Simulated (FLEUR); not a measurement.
# Collinear magnetic orders of BeCo with FLEUR, part 2 of 4

Wanted: the moments of BeCo and the energy of each order that was tried.

FLEUR MaX-R8.1; PBE; all-electron FLAPW, Dirac cores, scalar-relativistic bands.

So far. Step 2 (Run 1 (ferro +)): After 27 cycles the largest moment stands at 0.468 μB.

**3. Run 2 (antiferro q=(1/2,1/2,1/2) +-)**

An opposed order shows whether neighbours prefer unlike signs.

This order needs a doubled cell of 4 atoms. The mesh is halved along the doubled vector, so that both cells sample the same points. The k list default-1 (kpts.xml, not shown) is a Γ-centred 5×10×10 mesh.

inp.xml reads:

```
<?xml version="1.0" encoding="UTF-8" standalone="no"?>
<fleurInput fleurInputVersion="0.39">
   <comment>
      BeCo
   </comment>
   <calculationSetup>
      <cutoffs Kmax="4.0" Gmax="12.0" GmaxXC="12.0" numbands="0"/>
      <scfLoop itmax="90" minDistance="0.00002" maxIterBroyd="15" imix="Anderson" alpha="0.05" precondParam="0.0" spinf="2.0" sdNocoIR="T"/>
      <coreElectrons ctail="T" frcor="F" kcrel="0" coretail_lmax="0"/>
      <xcFunctional name="pbe" relativisticCorrections="F"/>
      <magnetism jspins="2"/>
      <soc l_soc="F" theta="0.0" phi="0.0" spav="F"/>
      <expertModes spex="0" secvar="F"/>
      <geometryOptimization l_f="F" forcealpha="1.0" forcemix="BFGS" epsdisp="0.00001" epsforce="0.00001"/>
      <ldaU l_linMix="F" mixParam="0.05" spinf="1.0"/>
   </calculationSetup>
   <cell>
      <bzIntegration valenceElectrons="38.0" mode="hist" fermiSmearingEnergy="0.00110248">
         <kPointListSelection listName="default-1"/>
         <xi:include xmlns:xi="http://www.w3.org/2001/XInclude" href="kpts.xml"> </xi:include>
      </bzIntegration>
      <xi:include xmlns:xi="http://www.w3.org/2001/XInclude" href="sym.xml"> </xi:include>
      <bulkLattice scale="1.0">
         <bravaisMatrix>
            <row-1>    9.8492525614151987     0.0000000000000000     0.0000000000000000</row-1>
            <row-2>    4.9246262807075993     4.9246262807075993     0.0000000000000000</row-2>
            <row-3>    4.9246262807075993     0.0000000000000000     4.9246262807075993</row-3>
         </bravaisMatrix>
      </bulkLattice>
   </cell>
   <atomSpecies>
      <species name="Beryllium (Be)" element="Be" atomicNumber="4">
         <mtSphere radius="1.5" gridPoints="497" logIncrement="0.02"/>
         <atomicCutoffs lmax="6" lnonsphr="4"/>
         <electronConfig flipSpins="F">
            <coreConfig>(1s1/2)</coreConfig>
            <valenceConfig>(2s1/2)</valenceConfig>
         </electronConfig>
         <energyParameters s="2" p="2" d="3" f="4"/>
      </species>
      <species name="Cobalt (Co2.001" element="Co" atomicNumber="27">
         <mtSphere radius="2.4" gridPoints="793" logIncrement="0.015"/>
         <atomicCutoffs lmax="10" lnonsphr="8"/>
         <electronConfig flipSpins="F">
            <coreConfig>(1s1/2) (2s1/2) (2p1/2) (2p3/2)</coreConfig>
            <valenceConfig>(3s1/2) (3p1/2) (3p3/2) (4s1/2) (3d3/2) (3d5/2)</valenceConfig>
            <stateOccupation state="(3d3/2)" spinUp="1.5005" spinDown="1.2995"/>
            <stateOccupation state="(3d5/2)" spinUp="3.0" spinDown="1.2"/>
         </electronConfig>
         <energyParameters s="4" p="4" d="3" f="4"/>
         <lo type="SCLO" l="0" n="3" eDeriv="0"/>
         <lo type="SCLO" l="1" n="3" eDeriv="0"/>
      </species>
      <species name="Cobalt (Co-2.001" element="Co" atomicNumber="27">
         <mtSphere radius="2.4" gridPoints="793" logIncrement="0.015"/>
         <atomicCutoffs lmax="10" lnonsphr="8"/>
         <electronConfig flipSpins="F">
            <coreConfig>(1s1/2) (2s1/2) (2p1/2) (2p3/2)</coreConfig>
            <valenceConfig>(3s1/2) (3p1/2) (3p3/2) (4s1/2) (3d3/2) (3d5/2)</valenceConfig>
            <stateOccupation state="(3d3/2)" spinUp="1.2995" spinDown="1.5005"/>
            <stateOccupation state="(3d5/2)" spinUp="1.2" spinDown="3.0"/>
         </electronConfig>
         <energyParameters s="4" p="4" d="3" f="4"/>
         <lo type="SCLO" l="0" n="3" eDeriv="0"/>
         <lo type="SCLO" l="1" n="3" eDeriv="0"/>
      </species>
   </atomSpecies>
   <atomGroups>
      <atomGroup species="Beryllium (Be)">
         <relPos label="                   1">-1.000/4.000 .0000000000 .0000000000</relPos>
         <relPos label="                   2">1.000/4.000 .0000000000 .0000000000</relPos>
         <force calculate="T" relaxXYZ="TTT"/>
      </atomGroup>
      <atomGroup species="Cobalt (Co2.001">
         <relPos label="                   3">1.000/2.000 1.000/2.000 1.000/2.000</relPos>
         <force calculate="T" relaxXYZ="TTT"/>
      </atomGroup>
      <atomGroup species="Cobalt (Co-2.001">
         <relPos label="                   4">.0000000000 1.000/2.000 1.000/2.000</relPos>
         <force calculate="T" relaxXYZ="TTT"/>
      </atomGroup>
   </atomGroups>
   <output dos="F" band="F" slice="F">
      <bandDOS minEnergy="-.5*Htr" maxEnergy="0.5*Htr" sigma="0.015" storeEVData="T"/>
      <plotting iplot="0" polar="F">
         <plot TwoD="T" vec1="  1.0  0.0  0.0" vec2="  0.0  1.0  0.0" vec3="  0.0  0.0  1.0" zero="  0.0  0.0  0.0" file="plot"/>
      </plotting>
      <moessbauerParams electricFieldGradient="F" isomerShift="F" coreHyperfine="F" valenceHyperfine="F"/>
   </output>
</fleurInput>
```

crystal.txt reads:

```
BeCo
&input film=F cartesian=F /
5.21200000000  0.00000000000  0.00000000000
2.60600000000  2.60600000000  0.00000000000
2.60600000000  0.00000000000  2.60600000000
1.8897261246
1.0 1.0 1.0

4
4 0.00000000000  0.00000000000  0.00000000000
4 0.50000000000  0.00000000000  0.00000000000
27 0.75000000000  0.50000000000  0.50000000000 : 2.001
27 0.25000000000  0.50000000000  0.50000000000 : -2.001

&kpt div1=5 div2=10 div3=10 gamma=T /
```

Launch:

```console
OMP_NUM_THREADS=1 inpgen -f crystal.txt > inpgen.log  # inp.xml is then edited as shown
OMP_NUM_THREADS=1 mpirun -n 4 fleur_MPI > fleur.log
```

The program printed:

```text
[banner, memory and clock lines left out]
Welcome to FLEUR        (www.flapw.de)
      MaX-Release 8.1          (www.max-centre.eu)

 ========== k-point set info ==========
 Selected k-point list: default-1
 k-point list type: mesh
 0 x 0 x 0
 Number of k points: 64

 ------------Calculation Setup---------------------------
 Number of PE/node        :            4
 Number of OMP-threads    :            1
 k-points in parallel     :            4
 pe's per k-point         :            1
 No of k-point loops      :           16
 Eigenvalue solver        :       lapack
 Number of basis functions:          295
 Approximate size of matrices (H+S) per k-point:         0.001 GB
Nuclear radius smaller than smallest radial mesh point for atom type 1 -- skipping its core isomer shift
 Iteration:     1   Distance:      24.29029790 me/bohr^3
Nuclear radius smaller than smallest radial mesh point for atom type 1 -- skipping its core isomer shift
 Iteration:     2   Distance:      23.87765767 me/bohr^3
Nuclear radius smaller than smallest radial mesh point for atom type 1 -- skipping its core isomer shift
 Iteration:     3   Distance:      21.24036296 me/bohr^3
Nuclear radius smaller than smallest radial mesh point for atom type 1 -- skipping its core isomer shift
 Iteration:     4   Distance:       8.14429058 me/bohr^3
Nuclear radius smaller than smallest radial mesh point for atom type 1 -- skipping its core isomer shift
 Iteration:     5   Distance:       8.06115850 me/bohr^3
Nuclear radius smaller than smallest radial mesh point for atom type 1 -- skipping its core isomer shift
 Iteration:     6   Distance:       8.40960647 me/bohr^3
Nuclear radius smaller than smallest radial mesh point for atom type 1 -- skipping its core isomer shift
 Iteration:     7   Distance:       7.37939802 me/bohr^3
Nuclear radius smaller than smallest radial mesh point for atom type 1 -- skipping its core isomer shift
 Iteration:     8   Distance:       3.35933664 me/bohr^3
Nuclear radius smaller than smallest radial mesh point for atom type 1 -- skipping its core isomer shift
 Iteration:     9   Distance:       2.18067312 me/bohr^3
Nuclear radius smaller than smallest radial mesh point for atom type 1 -- skipping its core isomer shift
 Iteration:    10   Distance:       1.02687940 me/bohr^3
Nuclear radius smaller than smallest radial mesh point for atom type 1 -- skipping its core isomer shift
 Iteration:    11   Distance:       0.71865260 me/bohr^3
Nuclear radius smaller than smallest radial mesh point for atom type 1 -- skipping its core isomer shift
 Iteration:    12   Distance:       0.46602344 me/bohr^3
Nuclear radius smaller than smallest radial mesh point for atom type 1 -- skipping its core isomer shift
 Iteration:    13   Distance:       0.10972393 me/bohr^3
Nuclear radius smaller than smallest radial mesh point for atom type 1 -- skipping its core isomer shift
 Iteration:    14   Distance:       0.01549500 me/bohr^3
Nuclear radius smaller than smallest radial mesh point for atom type 1 -- skipping its core isomer shift
 Iteration:    15   Distance:       0.05029573 me/bohr^3
Nuclear radius smaller than smallest radial mesh point for atom type 1 -- skipping its core isomer shift
 Iteration:    16   Distance:       0.04947701 me/bohr^3
Nuclear radius smaller than smallest radial mesh point for atom type 1 -- skipping its core isomer shift
 Iteration:    17   Distance:       0.03661914 me/bohr^3
Nuclear radius smaller than smallest radial mesh point for atom type 1 -- skipping its core isomer shift
 Iteration:    18   Distance:       0.00849213 me/bohr^3
Nuclear radius smaller than smallest radial mesh point for atom type 1 -- skipping its core isomer shift
 Iteration:    19   Distance:       0.00544541 me/bohr^3
Nuclear radius smaller than smallest radial mesh point for atom type 1 -- skipping its core isomer shift
 Iteration:    20   Distance:       0.00316126 me/bohr^3
Nuclear radius smaller than smallest radial mesh point for atom type 1 -- skipping its core isomer shift
 Iteration:    21   Distance:       0.00071016 me/bohr^3
Nuclear radius smaller than smallest radial mesh point for atom type 1 -- skipping its core isomer shift
 Iteration:    22   Distance:       0.00037712 me/bohr^3
Nuclear radius smaller than smallest radial mesh point for atom type 1 -- skipping its core isomer shift
 Iteration:    23   Distance:       0.00008283 me/bohr^3
Nuclear radius smaller than smallest radial mesh point for atom type 1 -- skipping its core isomer shift
 Iteration:    24   Distance:       0.00007815 me/bohr^3
Nuclear radius smaller than smallest radial mesh point for atom type 1 -- skipping its core isomer shift
 Iteration:    25   Distance:       0.00003823 me/bohr^3
Nuclear radius smaller than smallest radial mesh point for atom type 1 -- skipping its core isomer shift
 Iteration:    26   Distance:       0.00000638 me/bohr^3

 ********************************************************************
 Run finished successfully
 Stop message:
   all done
 ********************************************************************

--- out.xml (last complete iteration) ---
<iteration numberForCurrentRun="   26" overallNumber="   26">
         [... left out ...]
         <bandgap value="0.0177483354" units="eV"/>
         <sumValenceSingleParticleEnergies value="-29.0115791899" units="Htr"/>
         <FermiEnergy value="0.3208339725" units="Htr"/>
         <valenceDensity>
            <mtCharges spin="1">
               <mtCharge atomType="1" total="0.2514690" s="0.0889241" p="0.1544854" d="0.0071604" f="0.0008037"/>
               <mtCharge atomType="2" total="8.2768181" s="1.2452625" p="3.2818788" d="3.7319339" f="0.0143073"/>
               <mtCharge atomType="3" total="8.2768176" s="1.2452625" p="3.2818788" d="3.7319335" f="0.0143073"/>
            </mtCharges>
            <mtCharges spin="2">
               <mtCharge atomType="1" total="0.2514690" s="0.0889241" p="0.1544854" d="0.0071604" f="0.0008037"/>
               <mtCharge atomType="2" total="8.2768176" s="1.2452625" p="3.2818788" d="3.7319335" f="0.0143073"/>
               <mtCharge atomType="3" total="8.2768181" s="1.2452625" p="3.2818788" d="3.7319339" f="0.0143073"/>
            </mtCharges>
            <spinDependentCharge spin="1" total="19.0000000" interstitial="1.9434264" mtSpheres="17.0565736"/>
            <spinDependentCharge spin="2" total="19.0000000" interstitial="1.9434264" mtSpheres="17.0565736"/>
            <totalCharge value="38.0000000000"/>
         </valenceDensity>
         [... left out ...]
         <magneticMomentsInMTSpheres units="muBohr">
            <globalMagMoment atomType="1" vec="0.00000   0.00000   0.00000"/>
            <localMagMoment atomType="1" vec="0.00000   0.00000   0.00000"/>
            <globalMagMoment atomType="2" vec="0.00000   0.00000   0.00000"/>
            <localMagMoment atomType="2" vec="0.00000   0.00000   0.00000"/>
            <globalMagMoment atomType="3" vec="0.00000   0.00000   0.00000"/>
            <localMagMoment atomType="3" vec="0.00000   0.00000   0.00000"/>
         </magneticMomentsInMTSpheres>
         [... left out ...]
         <totalEnergy value="    -2816.5398020461" units="Htr">
            <sumOfEigenvalues value="    -1617.5607801990">
               <coreElectrons value="-1588.5492010091"/>
               <valenceElectrons value="-29.0115791899"/>
            </sumOfEigenvalues>
            <densityCoulombPotentialIntegral value="-4312.5323902447"/>
            <densityEffectivePotentialIntegral value="-4475.1170783128"/>
            <chargeDenXCDenIntegral value="-125.2750057923"/>
            <FockExchangeEnergyValence value="0.0000000000"/>
            <FockExchangeEnergyCore value="0.0000000000"/>
         [... left out ...]
            <tkbTimesEntropy value="0.0005341646"/>
            <freeEnergy value="-2816.5403362106"/>
            <extrapolationTo0K value="-2816.5400691284"/>
         </totalEnergy>
         <densityConvergence units="me/bohr^3">
            <chargeDensity spin="1" distance="0.0000039196"/>
            <chargeDensity spin="2" distance="0.0000039222"/>
            <overallChargeDensity distance="0.0000045611"/>
            <spinDensity distance="0.0000063789"/>
         </densityConvergence>
      </iteration>
```

The job ended after 34 s (4 MPI ranks of Intel Xeon 6975P-C (Granite Rapids), shared host; peak memory 0.32 GiB).

The spin moment in the muffin-tin sphere vanishes on all atoms.

This step gave:

- free energy: -76641.9670 eV
- program's band gap on this mesh (in a metal only a level spacing): 0.01775 eV
- final state: non-magnetic

It lies 7.24 meV a seeded atom over the first start.

**4. Order 3, typed as antiferro q=(0,1/2,1/2) +-**

Another pattern of signs weighs the neighbour shells otherwise.

The cell is doubled to 4 atoms to hold this order. The mesh is halved along the doubled vector, so that both cells sample the same points. The k list default-1 (kpts.xml, not shown) is a Γ-centred 10×5×10 mesh.

Changes to inp.xml since step 3:

```diff
@@ -24,5 +24,5 @@
          <bravaisMatrix>
-            <row-1>    9.8492525614151987     0.0000000000000000     0.0000000000000000</row-1>
-            <row-2>    4.9246262807075993     4.9246262807075993     0.0000000000000000</row-2>
-            <row-3>    4.9246262807075993     0.0000000000000000     4.9246262807075993</row-3>
+            <row-1>    4.9246262807075993     0.0000000000000000     0.0000000000000000</row-1>
+            <row-2>    0.0000000000000000     9.8492525614151987     0.0000000000000000</row-2>
+            <row-3>    0.0000000000000000     4.9246262807075993     4.9246262807075993</row-3>
          </bravaisMatrix>
@@ -69,4 +69,4 @@
       <atomGroup species="Beryllium (Be)">
-         <relPos label="                   1">-1.000/4.000 .0000000000 .0000000000</relPos>
-         <relPos label="                   2">1.000/4.000 .0000000000 .0000000000</relPos>
+         <relPos label="                   1">.0000000000 .0000000000 .0000000000</relPos>
+         <relPos label="                   2">.0000000000 1.000/2.000 .0000000000</relPos>
          <force calculate="T" relaxXYZ="TTT"/>
@@ -74,3 +74,3 @@
       <atomGroup species="Cobalt (Co2.001">
-         <relPos label="                   3">1.000/2.000 1.000/2.000 1.000/2.000</relPos>
+         <relPos label="                   3">1.000/2.000 .0000000000 1.000/2.000</relPos>
          <force calculate="T" relaxXYZ="TTT"/>
@@ -78,3 +78,3 @@
       <atomGroup species="Cobalt (Co-2.001">
-         <relPos label="                   4">.0000000000 1.000/2.000 1.000/2.000</relPos>
+         <relPos label="                   4">1.000/2.000 1.000/2.000 1.000/2.000</relPos>
          <force calculate="T" relaxXYZ="TTT"/>
```

crystal.txt reads:

```
BeCo
&input film=F cartesian=F /
2.60600000000  0.00000000000  0.00000000000
0.00000000000  5.21200000000  0.00000000000
0.00000000000  2.60600000000  2.60600000000
1.8897261246
1.0 1.0 1.0

4
4 0.00000000000  0.00000000000  0.00000000000
4 0.00000000000  0.50000000000  0.00000000000
27 0.50000000000  0.00000000000  0.50000000000 : 2.001
27 0.50000000000  0.50000000000  0.50000000000 : -2.001

&kpt div1=10 div2=5 div3=10 gamma=T /
```

The program printed:

```text
[banner, memory and clock lines left out]
Welcome to FLEUR        (www.flapw.de)
      MaX-Release 8.1          (www.max-centre.eu)

 ========== k-point set info ==========
 Selected k-point list: default-1
 k-point list type: mesh
 10 x 5 x 10
 Number of k points: 108

 [... set-up left out ...]
 Iteration:     1   Distance:      19.12576810 me/bohr^3
Nuclear radius smaller than smallest radial mesh point for atom type 1 -- skipping its core isomer shift
 Iteration:     2   Distance:      19.11075685 me/bohr^3
[...]
<sumOfEigenvalues value="    -1617.5608102583">
               <coreElectrons value="-1588.5492106691"/>
               <valenceElectrons value="-29.0115995892"/>
            </sumOfEigenvalues>
         [... left out ...]
            <freeEnergy value="-2816.5403362682"/>
            <extrapolationTo0K value="-2816.5400691066"/>
         </totalEnergy>
         <densityConvergence units="me/bohr^3">
            <chargeDensity spin="1" distance="0.0000075217"/>
            <chargeDensity spin="2" distance="0.0000062541"/>
            <overallChargeDensity distance="0.0000081786"/>
            <spinDensity distance="0.0000111575"/>
         </densityConvergence>
      </iteration>
```

It took 66 s on 4 MPI ranks; peak memory 0.35 GiB; 4.4 min of CPU time.

The spin moment in the muffin-tin sphere vanishes on all atoms.

This step gave:

```yaml
free_energy: -76641.9670 eV
program_s_band_gap_on_this_mesh_in_a_metal_only_a_level_spacing: 1.05e-7 eV
final_state: non-magnetic
```

It lies 7.24 meV a seeded atom over the first start.

[end of part 2 of 4]

[Logs and program files are shortened in this print: banners, set-up blocks, solver, clock and traceback lines can be left out without a mark of their own.]

[Logs are printed without paths, hosts, clocks, repeated set-up lines and the standing remarks that a program may print on its own settings, such as how far it seeks lower states.]

[Hosts, paths, dates, database ids (printed as entryN), source tags and the programs' standing remarks are cut or masked in the printed files.]

[Where a cell is said to come from a database of computed structures, the database is the Materials Project.]
